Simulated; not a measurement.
## ZnS (F-43m): ε0 against volume, fitted and tested on a withheld row

The database entry behind the starting cell differs from later determinations by our own check (about 0.1 % short), so it need not match the best structure at ambient conditions.

System: ZnS (F-43m), 1 S and 1 Zn in the cell. From the study “Phonons of ZnS (F-43m) against volume”.

Method: DFT PBE, scalar-relativistic, plane waves, PAW; PAW set soft_1. Settings shared by all rows: cutoff 420 eV. Only the zone centre was solved, so an instability at another wavevector cannot show here.

Each row is one cell with its response, relaxed at fixed volume as far as symmetry leaves anything free; energies are extrapolated to zero smearing, and E0 is that at rest; shape and atoms are relaxed in each cell where symmetry leaves them free.

The table, with one value held back:

| volume (Å³/atom) | ε0 |
| --- | --- |
| 18.148 | ? |
| 18.551 | 8.382 |
| 18.954 | 8.593 |
| 19.358 | 8.824 |
| 19.761 | 9.075 |
| 19.963 | 9.208 |
| 20.164 | 9.347 |
| 20.568 | 9.643 |
| 20.971 | 9.964 |
| 21.374 | 10.311 |

Q: What ε0 should the row at volume = 18.148 Å³/atom hold? Fit a suitable law to the other rows.

**Law.** No simple law fixes how ε0 follows the volume; over a few percent its logarithm is smooth, so a cubic in u = ln(V/19.963) is fitted. In symbols, ln ε0 = c0 + c1 u + c2 u² + c3 u³.

**Fit.** Least squares on 9 rows gives c0 = 2.22011, c1 = 1.46522, c2 = 2.65121 and c3 = 2.06643.

| volume (Å³/atom) | ln ε0 | computed | fit | computed − fit |
| --- | --- | --- | --- | --- |
| 18.551 | 2.1261 | 8.382 | 8.3819 | 0.0001 |
| 18.954 | 2.1509 | 8.593 | 8.5931 | -0.0001 |
| 19.358 | 2.1775 | 8.824 | 8.8239 | 0.0001 |
| 19.761 | 2.2055 | 9.075 | 9.0746 | 0.0004 |
| 19.963 | 2.2201 | 9.208 | 9.2083 | -0.0003 |
| 20.164 | 2.2351 | 9.347 | 9.3470 | 0.0000 |
| 20.568 | 2.2662 | 9.643 | 9.6434 | -0.0004 |
| 20.971 | 2.2990 | 9.964 | 9.9639 | 0.0001 |
| 21.374 | 2.3332 | 10.311 | 10.3109 | 0.0001 |

At u = 0 the slope d ln ε0 / d ln V is 1.47, so ε0 rises as the cell expands.

**Prediction.** At volume = 18.148 Å³/atom, the fit gives ln ε0 = 2.1027, so the law predicts 8.1886. The computed value is 8.189, within one unit of its last digit of the prediction. The row lies beyond the fitted rows, so this is an extrapolation.

Measured cost of this study's runs, whether or not they are used above (PBE, ZnS, 2 atoms, cutoff 420 eV), all on 4 threads of Arm Neoverse V1, shared host:

| run | k-mesh | runs | wall time |
| --- | --- | --- | --- |
| cell relaxation | 10×10×10 | 1 | 4 s |
| cell relaxation | 12×12×12 | 1 | 5.6 s |
| DFPT phonons and Raman tensors | 12×12×12 | 1 | 2 min |
| SCF | 12×12×12 | 9 | 1.3 to 1.9 s each |
| DFPT phonons | 12×12×12 | 9 | 33 to 38 s each |

[Hosts, paths, dates, database ids (printed as entryN), source tags and the programs' standing remarks are cut or masked in the printed files.]
